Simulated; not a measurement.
## Computing U for Co in SrCo2As2

Linear response gives U from how a shell's filling answers a small shift of its potential. The runs below do this for SrCo2As2.

Program: an electronic-structure code. Level of theory: functionals named at each step; plane waves, collinear spin, no spin–orbit coupling. Results are calculated unless marked as measured.

This is a report of a sequence of runs, with most program output left out.

## Step 1: The starting structure

It takes space group I4/mmm (No. 139, tetragonal). Conventional cell: a = 3.982 Å, b = 3.982 Å, c = 11.449 Å, α = 90.00°, β = 90.00°, γ = 90.00°. Nearest to Sr lie 8 As at 3.29 Å and 8 Co at 3.49 Å. Co has 4 As at 2.30 Å and 4 Co at 2.82 Å and 4 Sr at 3.49 Å nearest. Nearest to As lie 4 Co at 2.30 Å and 4 Sr at 3.29 Å. Farther neighbours are not listed.

Structure file:

```cif
data_structure
_symmetry_space_group_name_H-M 'P 1'
_symmetry_Int_Tables_number 1
_cell_length_a 6.3792
_cell_length_b 6.3792
_cell_length_c 6.3792
_cell_angle_alpha 143.632
_cell_angle_beta 143.632
_cell_angle_gamma 52.378
_cell_volume 90.75
loop_
_atom_site_label
_atom_site_type_symbol
_atom_site_fract_x
_atom_site_fract_y
_atom_site_fract_z
_atom_site_occupancy
Sr1 Sr 0.00000 0.00000 0.00000 1
Co2 Co 0.75000 0.25000 0.50000 1
Co3 Co 0.25000 0.75000 0.50000 1
As4 As 0.35135 0.35135 0.00000 1
As5 As 0.64865 0.64865 0.00000 1
```

The cell comes from a database of computed structures, and need not be the one that the compound takes in experiment.

## Step 2: Choosing the state

The response depends on the magnetic state, so a state is chosen first.

2 starts were run under PBE; the lowest per atom is taken, and its run is shown. Energies are taken at zero occupation width. All starts end ferromagnetic.

Contents of input.yaml:

```yaml
crystal:
  lattice:
    - [-1.990757298, 1.990757298, 5.724363181]
    - [1.990757298, -1.990757298, 5.724363181]
    - [1.990757298, 1.990757298, -5.724363181]
  atoms:
    - { symbol: Sr, position: [0.0, 0.0, 0.0] }
    - { symbol: Co, position: [0.75, 0.25, 0.5], spin: 2.0 }
    - { symbol: Co, position: [0.25, 0.75, 0.5], spin: 2.0 }
    - { symbol: As, position: [0.35135471, 0.35135471, 0.0] }
    - { symbol: As, position: [0.64864529, 0.64864529, 0.0] }
magnetization:
  spin_polarized: true
kpoints:
  mp_grid: { grid: [11, 11, 11] }
hamiltonian:
  xc: pbe
scf:
  occupations: { method: fermi_dirac, width: 0.09 }
output:
  eigenvalues: true
```

On the command line:

```bash
dft run input.yaml --threads 4 --pin off --max-ram 8192MiB --backend cpu --events-out ev --progress --plain --runs-dir out
```

It took 29 s on 4 threads of Intel Xeon at 2.70GHz, shared host; peak memory 0.98 GiB.

```tsv
start	atoms	final state	energy (meV an atom)
parallel ++	5	ferromagnetic	0.0
compensated +−	5	ferromagnetic	0.0
```

Spin moment in the sphere by atom:

```tsv
atom	spin moment in the sphere (μB)
Sr1	0.010
Co2	0.538
Co3	0.538
As4	0.002
As5	0.002
```

Spin density of the compensated +− start:

Spin density in the ac plane of the conventional cell at fractional y = 0.000, with atoms of Sr and Co and As within 0.2 Å of it.

Ten even steps from '_' (-1.4 e/Å³) to '@' (0.0 e/Å³), each cell a mean:
```
@@@@@@@@@@@@@@@@@@@@@@@@@@@@
@@@@@@@@@@@@@@@@@@@@@@@@@@@@
@@@@@@@@@@@@@@@@@@@@@@@@@@@@
@@@@@@@@@@@@@@@@@@@@@@@@@@@@
@@@@@@@@@@@@@@@@@@@@@@@@@@@@
@@@@@@@@@@%%--__**@@@@@@@@@@
@@@@@@@@@@@@**==%%@@@@@@@@@@
@@@@@@@@@@@@@@@@@@@@@@@@@@@@
@@@@@@@@@@@@@@@@@@@@@@@@@@@@
@@@@@@@@@@@@@@@@@@@@@@@@@@@@
@@@@@@@@@@@@@@@@@@@@@@@@@@@@
@@@@@@@@@@@@@@@@@@@@@@@@@@@@
@@@@@@@@@@@@@@@@@@@@@@@@@@@@
@@@@@@@@@@@@@@@@@@@@@@@@@@@@
@@@@@@@@@@@@@@@@@@@@@@@@@@@@
@@@@@@@@@@@@@@@@@@@@@@@@@@@@
@@@@@@@@@@@@@@@@@@@@@@@@@@@@
@@@@@@@@@@%%--__**@@@@@@@@@@
@@@@@@@@@@@@**==%%@@@@@@@@@@
@@@@@@@@@@@@@@@@@@@@@@@@@@@@
@@@@@@@@@@@@@@@@@@@@@@@@@@@@
@@@@@@@@@@@@@@@@@@@@@@@@@@@@
@@@@@@@@@@@@@@@@@@@@@@@@@@@@
@@@@@@@@@@@@@@@@@@@@@@@@@@@@
```
Columns run along a (4.0 Å), rows up along c (11.4 Å), edges of the conventional cell, whose origin can differ from the input's. Atoms in or near the plane, at fractional coordinates: Sr at (0.00, 0.00), Co at (0.50, 0.75), Co at (0.50, 0.25), As at (0.00, 0.35), As at (0.00, 0.65).

## Step 3: PBE

A run without U, to see what the plain functional makes of this start.

Changes to input.yaml since step 2:

```diff
@@ -7,4 +7,4 @@
     - { symbol: Sr, position: [0.0, 0.0, 0.0] }
-    - { symbol: Co, position: [0.75, 0.25, 0.5], spin: 2.0 }
-    - { symbol: Co, position: [0.25, 0.75, 0.5], spin: 2.0 }
+    - { symbol: Co, position: [0.75, 0.25, 0.5], spin: 0.6 }
+    - { symbol: Co, position: [0.25, 0.75, 0.5], spin: 0.6 }
     - { symbol: As, position: [0.35135471, 0.35135471, 0.0] }
@@ -18,3 +18,3 @@
 scf:
-  occupations: { method: fermi_dirac, width: 0.09 }
+  occupations: { method: fermi_dirac, width: 0.1 }
 output:
```

The job ended after 33 s (4 threads; peak memory 0.97 GiB).

Numbers from this step:

* magnetization: 1.081 μB
* final state: ferromagnetic
* largest moment: 0.528 μB

## Step 4: PBE, one cell

The cheapest recipe shifts the site in the one cell.

Changes to input.yaml since step 3:

```diff
@@ -14,5 +14,8 @@
 kpoints:
-  mp_grid: { grid: [11, 11, 11] }
+  mp_grid: { grid: [10, 10, 10] }
 hamiltonian:
   xc: pbe
+  hubbard:
+    sites: [{ species: Co, l: d, u_eff: linear-response }]
+    projectors: ortho-atomic
 scf:
```

It took 19 min on 4 threads; peak memory 6.6 GiB.

Bare and screened response, and U:

```tsv
site	electrons	χ₀ (1/eV)	χ (1/eV)	U (eV)
Co2 and 1 alike	8.090	-0.8474	-0.1237	6.86
```

For Co2 the on-site elements alone give 1/χ₀ − 1/χ = 6.90 eV, the inverses of the full matrices 6.67 eV, and the program reports 6.86 eV, after an interpolation towards a dense mesh that it makes on unshifted meshes and on single cells of several shells. The state, moments and gap printed next belong to the closing SCF at this U.

Numbers from this step:

* magnetization: 3.537 μB
* final state: ferromagnetic
* largest moment: 1.727 μB

U on Co is 6.86 eV. All images of the site are shifted together here, so the value is not converged.

The run warns that the state on which the response was measured is in doubt.

## Step 5: PBE, q-mesh 2×2×2

A mesh of wavevectors stands for a supercell in which the shifted site is farther from its images.

Changes to input.yaml since step 4:

```diff
@@ -20,2 +20,3 @@
     projectors: ortho-atomic
+    lr: { qmesh: [2, 2, 2] }
 scf:
```

The job ended after 23 min (4 threads; peak memory 6.6 GiB; 83 min of CPU time).

Bare and screened response, and U:

```tsv
site	electrons	χ₀ (1/eV)	χ (1/eV)	U (eV)
Co2 and 1 alike	8.090	-1.176	-0.1302	6.85
```

For Co2 the on-site elements alone give 1/χ₀ − 1/χ = 6.83 eV, the inverses of the full matrices 6.81 eV, and the program reports 6.85 eV, after an interpolation towards a dense mesh that it makes on unshifted meshes and on single cells of several shells. The state, moments and gap printed next belong to the closing SCF at this U.

Numbers from this step:

```yaml
magnetization: 3.537 μB
final_state: ferromagnetic
largest_moment: 1.726 μB
```

U on Co is 6.85 eV here against 6.86 eV (-0.1 %) in the run that differs in the way the response is sampled alone (PBE, one cell), at 1.2 times its CPU time.

The run warns that the state on which the response was measured is in doubt.

## Step 6: PBE, q-mesh 2×2×2

This input is changed on purpose, to see how the response run answers a poor choice.

Changes to input.yaml since step 5:

```diff
@@ -14,3 +14,3 @@
 kpoints:
-  mp_grid: { grid: [10, 10, 10] }
+  mp_grid: { grid: [14, 14, 14] }
 hamiltonian:
@@ -21,4 +21,6 @@
     lr: { qmesh: [2, 2, 2] }
+    lr_supercell: 2
 scf:
   occupations: { method: fermi_dirac, width: 0.1 }
+  max_iter: 100
 output:
```

Run time: 0.04 s. Hardware: 4 threads; peak memory 0.038 GiB.

The input was rejected at the start.

The program's message: “Error: hamiltonian.hubbard.lr.qmesh with hamiltonian.hubbard.lr_supercell — the two are ways to one end, a shift with its images far off; keep one of them”

The fault put into the input: a supercell beside a q mesh.

## Step 7: PBE, shifted q-mesh 2×2×2

A mesh of wavevectors stands for a supercell in which the shifted site is farther from its images; shifted off q = 0, it leaves out the wavevector at which all images move together.

Changes to input.yaml since step 6:

```diff
@@ -14,3 +14,3 @@
 kpoints:
-  mp_grid: { grid: [14, 14, 14] }
+  mp_grid: { grid: [12, 12, 12] }
 hamiltonian:
@@ -20,7 +20,5 @@
     projectors: ortho-atomic
-    lr: { qmesh: [2, 2, 2] }
-    lr_supercell: 2
+    lr: { qmesh: [2, 2, 2], qmesh_shift: [0.5, 0.5, 0.5] }
 scf:
   occupations: { method: fermi_dirac, width: 0.1 }
-  max_iter: 100
 output:
```

The job ended after 24 min (4 threads; peak memory 5.2 GiB; 1.5 h of CPU time).

Site by site:

```tsv
site	electrons	χ₀ (1/eV)	χ (1/eV)	U (eV)
Co2 and 1 alike	8.090	-1.210	-0.1302	6.90
```

For Co2 the on-site elements alone give 1/χ₀ − 1/χ = 6.85 eV, the inverses of the full matrices 6.90 eV, and the program reports 6.90 eV. The state, moments and gap printed next belong to the closing SCF at this U.

This step gave:

```yaml
magnetization: 3.602 μB
final_state: ferromagnetic
largest_moment: 1.76 μB
```

U on Co is 6.90 eV here against 6.85 eV (+0.8 %) in the run that differs in the way the response is sampled and in its k-mesh (PBE, q-mesh 2×2×2), at 1.1 times its CPU time. Only one of the two values carries the program's interpolation, which is part of the difference.

The run warns that the state on which the response was measured is in doubt.

## Step 8: PBE, one cell, self-consistent

The one-shot value comes from a state without U, which may be far from the corrected one. Cycling feeds each U back until it stands.

Changes to input.yaml since step 7:

```diff
@@ -14,3 +14,3 @@
 kpoints:
-  mp_grid: { grid: [12, 12, 12] }
+  mp_grid: { grid: [10, 10, 10] }
 hamiltonian:
@@ -18,5 +18,5 @@
   hubbard:
-    sites: [{ species: Co, l: d, u_eff: linear-response }]
+    sites: [{ species: Co, l: d, u_eff: self-consistent }]
     projectors: ortho-atomic
-    lr: { qmesh: [2, 2, 2], qmesh_shift: [0.5, 0.5, 0.5] }
+    lr: { max_cycles: 12 }
 scf:
```

Wall time 20 min (4 threads); peak memory 6.5 GiB; 73 min of CPU time.

U by cycle:

```tsv
cycle	U put in (eV)	largest change (eV)
1	0	6.9
2	6.86	1.5
3	8.40	0.54
4	8.94	0.19
5	9.12	0.061
6	9.18	0.020
7	9.20	0.0065
```

Bare and screened response, and U:

```tsv
site	electrons	χ₀ (1/eV)	χ (1/eV)	U (eV)
Co2 and 1 alike	8.198	-0.2787	-0.07786	9.21
```

For Co2 the on-site elements alone give 1/χ₀ − 1/χ = 9.26 eV, the inverses of the full matrices 9.07 eV, and the program reports 9.21 eV, after an interpolation towards a dense mesh that it makes on unshifted meshes and on single cells of several shells. The state, moments and gap printed next belong to the closing SCF at this U.

Numbers from this step:

```yaml
magnetization: 3.864 μB
final_state: ferromagnetic
largest_moment: 1.826 μB
```

U on Co is 9.21 eV here against 6.86 eV (+34 %) in the run that differs in self-consistency alone (PBE, one cell), at 1.1 times its CPU time. Both come from one cell, whose images are shifted too.

The run warns that the state on which the response was measured is in doubt.

## Step 9: Comparison

```tsv
run	k-mesh	state of the response	U(Co) (eV)	largest moment at that U (μB)	CPU time
PBE	11×11×11	-	0	0.53	2 min
PBE, one cell	10×10×10	chosen order	6.86	1.73	67 min
PBE, q-mesh 2×2×2	10×10×10	chosen order	6.85	1.73	83 min
PBE, shifted q-mesh 2×2×2	12×12×12	chosen order	6.90	1.76	1.5 h
PBE, one cell, self-consistent	10×10×10	chosen order	9.21	1.83	73 min
```

## Step 10: What came out

* U(Co), one-shot value on the finest mesh: 6.90 eV
* U(Co), self-consistent (one cell): 9.21 eV
* range of U(Co) over these recipes: 6.85 to 9.21 eV

**Reading.** Linear response puts U for Co in SrCo2As2 at 6.9 eV (PBE, shifted q-mesh 2×2×2), and the recipes tried spread from 6.8 to 9.2 eV. The cheapest one-shot value (PBE, one cell) is 6.86 eV and that on the finest mesh (PBE, shifted q-mesh 2×2×2) 6.90 eV, -0.7 % apart, at 1.4 times the CPU time. Iterating U to self-consistency took 7 cycles and ends at 9.21 eV, against 6.86 eV in one shot on the same sampling. Every run warned that its reference state is in doubt. The magnetic states on which the responses were measured: chosen order; 2 starts finished among the 2 run to choose the order.

[Logs and program files are shortened in this print: banners, set-up blocks, solver, clock and traceback lines can be left out without a mark of their own.]

[Logs are printed without paths, hosts, clocks, repeated set-up lines and the standing remarks that a program may print on its own settings, such as how far it seeks lower states.]

[Hosts, paths, dates, database ids (printed as entryN), source tags and the programs' standing remarks are cut or masked in the printed files.]

[Where a cell is said to come from a database of computed structures, the database is the Materials Project.]
